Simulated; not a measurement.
# ZnSnN2 (Pna2_1): how G0W0 depends on its starting point, part 2 of 2

One-shot GW is not self-consistent; how far does the start matter for ZnSnN2 (Pna2_1)?

G0W0 on several functionals, plane waves, PAW. Known limits of the many-body steps: not at the basis limit; screening runs away on this mesh; d shell near the gap, gap tends to lie low; no spin-orbit coupling; coarse k mesh.

So far. Step 2 (G0W0 on LDA): The gap on the mesh goes from 0.18 eV to 0.79 eV, a correction of +0.61 eV. Between the two edge states, bare exchange in place of the xc potential would open the gap by 7.44 eV, and correlation takes back 6.83 eV.

In doubt: masses and optical values from hybrid runs of this build are listed as unsure (step 4), which bears on the screening that GW takes from such a start.

## Step 3: G0W0 on PBE

One-shot GW remembers its start. Another functional's orbitals and levels show by how much.

This step: G0W0 on PBE, plane waves, PAW; PAW set soft_1.

input.yaml

```yaml
crystal:
  lattice:
    - [5.8542731, 0.0, 0.0]
    - [0.0, 6.7374542, 0.0]
    - [0.0, 0.0, 5.48058331]
  atoms:
    - { symbol: Zn, position: [0.58306262, 0.87494525, 0.99881237] }
    - { symbol: Zn, position: [0.41693738, 0.12505475, 0.49881237] }
    - { symbol: Zn, position: [0.91693738, 0.37494525, 0.49881237] }
    - { symbol: Zn, position: [0.08306262, 0.62505475, 0.99881237] }
    - { symbol: Sn, position: [0.58840042, 0.37506264, 0.9992746] }
    - { symbol: Sn, position: [0.41159958, 0.62493736, 0.4992746] }
    - { symbol: Sn, position: [0.91159958, 0.87506264, 0.4992746] }
    - { symbol: Sn, position: [0.08840042, 0.12493736, 0.9992746] }
    - { symbol: "N", position: [0.58239595, 0.37436694, 0.37835473] }
    - { symbol: "N", position: [0.41760405, 0.62563306, 0.87835473] }
    - { symbol: "N", position: [0.91760405, 0.87436694, 0.87835473] }
    - { symbol: "N", position: [0.08239595, 0.12563306, 0.37835473] }
    - { symbol: "N", position: [0.57971582, 0.87578583, 0.37355931] }
    - { symbol: "N", position: [0.42028418, 0.12421417, 0.87355931] }
    - { symbol: "N", position: [0.92028418, 0.37578583, 0.87355931] }
    - { symbol: "N", position: [0.07971582, 0.62421417, 0.37355931] }
kpoints:
  mp_grid: { grid: [2, 2, 4] }
hamiltonian:
  xc: pbe
  pseudopotentials: { kind: paw, paw: { folder: soft_1 } }
scf:
  occupations: { method: fixed }
gw:
  n_empty_bands: 505
  ecut_chi: 102
  qp_bands: [v4, c4]
  qp_kpoints: band_edges
  screening: { model: contour_deformation }
```

Run with:

```bash
$ dft run input.yaml --threads 2 --pin off --max-ram 92160MiB --backend cuda --events-out ev --progress --plain --runs-dir out --devices 1 --max-vram 13GiB
```

Numbers of over 12 decimals in the logs are rounded to 6 here.

Log:

```text
GPUs: using 1 of 1 available (devices: 1).
[...]
GPU FFT provider: cuFFT
GPU libraries: cuBLAS 13.8.2, cuFFT 12.4.0, cuSOLVER 12.3.4
Crystal: 16 atoms, lattice volume = 216.170 Å³
Basis set: ecut = 420 eV, 4231 PW (Γ)
Bands: 88, of which v1, the nominal top of the filled ones, is band 72 counted from 1 (71 counted from 0)
Symmetry: 4 space group operations
[...]
k-points: 12 of 16 (time reversal used)
[...]
GPU buffer pool allocated for 76800 grid points (all kernels)
[...]
SCF iter   1: F=—  HF=-40449.256996 eV  |F-HF|=—  |Δ(HF+E_count)|=         —  Δρ=8.77e-2  dr2=1.98e1  ethr=3.10e-3  ⟨swp⟩=4.4  Hψ=4014  notcnv=0  defer=157
[...]
SCF iter  11: F=-40444.051426 eV  HF=-40444.051426 eV  |F-HF|=1.67e-8  |Δ(HF+E_count)|=   3.31e-7  Δρ=2.85e-6  dr2=1.48e-8  ethr=6.94e-11  ⟨swp⟩=12.0  Hψ=4559  notcnv=0
SCF 1 converged in 11 iterations: F = -40444.051426 eV  dr2 = 1.48e-8
[...]
NSCF: frozen V_eff on 12 k-points
[...]
G₀W₀ screening: q 1/12
[... further progress lines ...]
SCF converged after 11 iterations
Free energy (F): -40444.051426 eV
[...]
Internal energy: -40444.051426 eV  (E = F + TS)
E sigma→0 (E₀):  -40444.051426 eV
Fermi energy:    9.821875 eV
[...]
--- Band table (eV; the first three rows and the last of 12) ---
  k-point 0: bands = [... 68 lower, 9.0407, 9.7396, 9.7829, 9.8219, 10.0181, 12.6153, 13.5018, 14.1119, ... 12 higher]
  k-point 1: bands = [... 68 lower, 9.0878, 9.1243, 9.6505, 9.6830, 11.3732, 12.6113, 12.9463, 14.0329, ... 12 higher]
  k-point 2: bands = [... 68 lower, 9.3432, 9.3432, 9.3761, 9.3761, 12.3654, 12.3654, 13.2076, 13.2076, ... 12 higher]
  k-point 11: bands = [... 68 lower, 8.4741, 8.4741, 8.6648, 8.6648, 13.4873, 13.4873, 13.5162, 13.5162, ... 12 higher]
[...]
0    69      9.0407   -25.6093     4.2166   -20.9918  0.7021     8.6308     8.6399  root
     0    70      9.7396   -24.8652     3.2629   -21.4093  0.7118     9.5439     9.5465  root
     0    71      9.7829   -25.8606     3.7560   -21.8532  0.7074     9.5286     9.5315  root
     0    72      9.8219   -25.7624     3.7073   -21.8126  0.7077     9.5767     9.5794  root
     0    73     10.0181   -11.8631    -3.1562   -15.3236  0.7457    10.3260    10.3223  root
     0    74     12.6153   -10.6897    -4.4055   -15.5846  0.7411    13.1181    13.1047  root
     0    75     13.5018   -11.4626    -4.5763   -16.6444  0.7229    14.1323    14.1073  root
     0    76     14.1119    -9.5250    -4.4187   -14.2301  0.7459    14.4024    14.3982  root
[...]
10    73     12.9408   -11.3739    -4.2347   -16.1267  0.7306    13.4740    13.4589  root
    10    74     13.0093   -11.3208    -4.2739   -16.1291  0.7297    13.5599    13.5437  root
    10    75     13.4039   -10.6539    -4.2773   -15.3893  0.7339    13.8732    13.8620  root
    10    76     13.4141   -10.8193    -4.3058   -15.5994  0.7345    13.9006    13.8884  root
```

The job ended after 33 s (1 × NVIDIA H100 80GB HBM3 (shared by 6 runs) with 2 threads of AMD EPYC 7R13 (Zen 3), shared host; peak memory 2.3 GiB).

Numbers from this step:

```yaml
bands_summed: 577
rpa_eps_infinity_on_this_mesh_eigenvalues: 278.6, 393.0, 634.9
plane_waves_in_the_screening_matrix: 511
q_points_in_the_mesh: 16
g0w0_gap_on_the_mesh: 0.7429 eV
k_of_the_valence_top: 0, 0, 0
k_of_the_conduction_bottom: 0, 0, 0
starting_gap_on_the_mesh: 0.1962 eV
z_at_the_valence_top: 0.7077
z_at_the_conduction_bottom: 0.7457
least_direct_g0w0_gap_on_the_computed_points: 0.7429 eV
```

Against the run with 2×2×4 mesh, 505 empty bands, screening to 102 eV, PAW set soft_1 files on LDA, the gap moves by −0.05 eV.

## Step 4: G0W0 on HSE06

This step: G0W0 on HSE06, plane waves, PAW; PAW set soft_1.

input.yaml, as its differences from that of step 3:

```diff
@@ -25,3 +25,3 @@
 hamiltonian:
-  xc: pbe
+  xc: hse06
   pseudopotentials: { kind: paw, paw: { folder: soft_1 } }
```

Log:

```text
GPUs: using 1 of 1 available (devices: 1).
[...]
davidson cushion auto → on  (no smearing: the cushion is to keep the highest requested band from converging to the state above it; pin scf.eigensolver.cushion to override)
[...]
GPU FFT provider: cuFFT
GPU libraries: cuBLAS 13.8.2, cuFFT 12.4.0, cuSOLVER 12.3.4
Crystal: 16 atoms, lattice volume = 216.170 Å³
Basis set: ecut = 420 eV, 4231 PW (Γ)
[...]
0    75     14.0920   -10.8923    -4.2855   -15.5931  0.7743    14.5140    14.5073  root
     0    76     14.5326    -8.7277    -4.1432   -13.0458  0.7935    14.7085    14.7075  root
[...]
10    73     13.4358   -10.6684    -4.0311   -15.0680  0.7793    13.8091    13.8044  root
    10    74     13.5180   -10.6693    -4.0512   -15.0959  0.7786    13.8984    13.8934  root
    10    75     13.8750    -9.9159    -4.0312   -14.2608  0.7826    14.1921    14.1888  root
    10    76     13.8946   -10.1158    -4.0489   -14.4872  0.7831    14.2207    14.2171  root
[key lines of the parts left out:]
Free energy (F): -40459.787420 eV
Fermi energy:    8.986897 eV
```

Wall time 1.8 min (1 × NVIDIA H100 80GB HBM3 (shared by 6 runs) with 2 threads); peak memory 2.9 GiB; 2.4 min of CPU time.

This step gave:

```yaml
bands_summed: 577
rpa_eps_infinity_on_this_mesh_eigenvalues: 8.067, 8.226, 8.432
plane_waves_in_the_screening_matrix: 511
g0w0_gap_on_the_mesh: 1.405 eV
k_of_the_valence_top: 0, 0, 0
k_of_the_conduction_bottom: 0, 0, 0
starting_gap_on_the_mesh: 1.336 eV
least_direct_g0w0_gap_on_the_computed_points: 1.405 eV
```

Against the run with 2×2×4 mesh, 505 empty bands, screening to 102 eV, PAW set soft_1 files on PBE, the gap moves by +0.66 eV, while the start moved by +1.14 eV.

## Step 5: Side by side

All on the 2×2×4 mesh with 505 empty bands and screening to 102 eV. Times are wall times on 1 × NVIDIA H100 80GB HBM3 (shared by 6 runs) with 2 threads of AMD EPYC 7R13 (Zen 3), shared host, good to a factor of about two.

```tsv
start	starting gap (eV)	shift (eV)	G0W0 gap (eV)	RPA ε∞ (harmonic mean)	Z (valence, conduction)	time
LDA	0.18	+0.61	0.79	471.93	0.71, 0.75	39 s
PBE	0.20	+0.55	0.74	389.14	0.71, 0.75	33 s
HSE06	1.34	+0.07	1.40	8.24	0.76, 0.79	1.8 min
```

How the two edges are built up, in eV (the quasiparticle level is the starting level plus Σx plus Σc less Vxc):

```tsv
run	edge	start	Σx	Σc	Vxc	Z	QP
LDA	valence top	9.44	-25.61	3.59	-21.92	0.71	9.35
LDA	conduction bottom	9.62	-11.99	-3.24	-15.75	0.75	10.14
PBE	valence top	9.82	-25.76	3.71	-21.81	0.71	9.58
PBE	conduction bottom	10.02	-11.86	-3.16	-15.32	0.75	10.32
HSE06	valence top	8.99	-24.83	3.23	-21.84	0.76	9.22
HSE06	conduction bottom	10.32	-10.93	-3.30	-14.54	0.79	10.62
```

For a hybrid start, Vxc holds its share of exact exchange.

## Step 6: Outcome

```json
{
 "G0W0@LDA": "0.79 eV (start 0.18 eV)",
 "G0W0@PBE": "0.74 eV (start 0.20 eV)",
 "G0W0@HSE06": "1.40 eV (start 1.34 eV)",
 "known limits": "not at the basis limit; screening runs away on this mesh; d shell near the gap, gap tends to lie low; no spin-orbit coupling; coarse k mesh"
}
```

What this shows: The starting gaps span 1.16 eV and the G0W0 gaps 0.66 eV. Between LDA and HSE06, 0.61 eV of the 1.16 eV survives, 53 %. The smallest correction, +0.07 eV, is on HSE06, the start nearest to reproducing itself. Bands and cutoff are finite, so the gap is not at the basis limit. The miss can reach some tenths of an eV and take either sign; the mesh is an error of its own. The 2×2×4 mesh is coarse for this cell (its supercell is 12 Å along the shortest edge). The RPA ε∞ on it, from the LDA start, is 324.23, 485.02 and 825.90; such meshes misread the long-range screening, most where the gap is narrow. For the LDA and PBE start: On this mesh the RPA ε∞ passes 90, more than nearly any semiconductor shows; a coarse mesh does this where one point with a narrow direct gap carries much weight. The screening is then too strong, and the G0W0 gap should not be taken as the material's. A d shell, filled or nearly so, lies near the gap. One-shot GW converges very slowly in bands there, not always from below, and on a semilocal start the gap tends to come out low; starts rich in exact exchange can overshoot instead. The many-body steps are scalar-relativistic: spin-orbit coupling is not in them.

[Paths, hosts, dates, memory and timing lines, banners, echoed tables and standing remarks are left out of the program output.]

[Logs are printed without paths, hosts, clocks, repeated set-up lines and the standing remarks that a program may print on its own settings, such as how far it seeks lower states.]

[Runs of the session that timed out or met a known fault of the program may be left out.]

[Cells called generated may have been cut or substituted from an entry of the Crystallography Open Database or the Materials Project.]

[Hosts, paths, dates, database ids (printed as entryN), source tags and the programs' standing remarks are cut or masked in the printed files.]
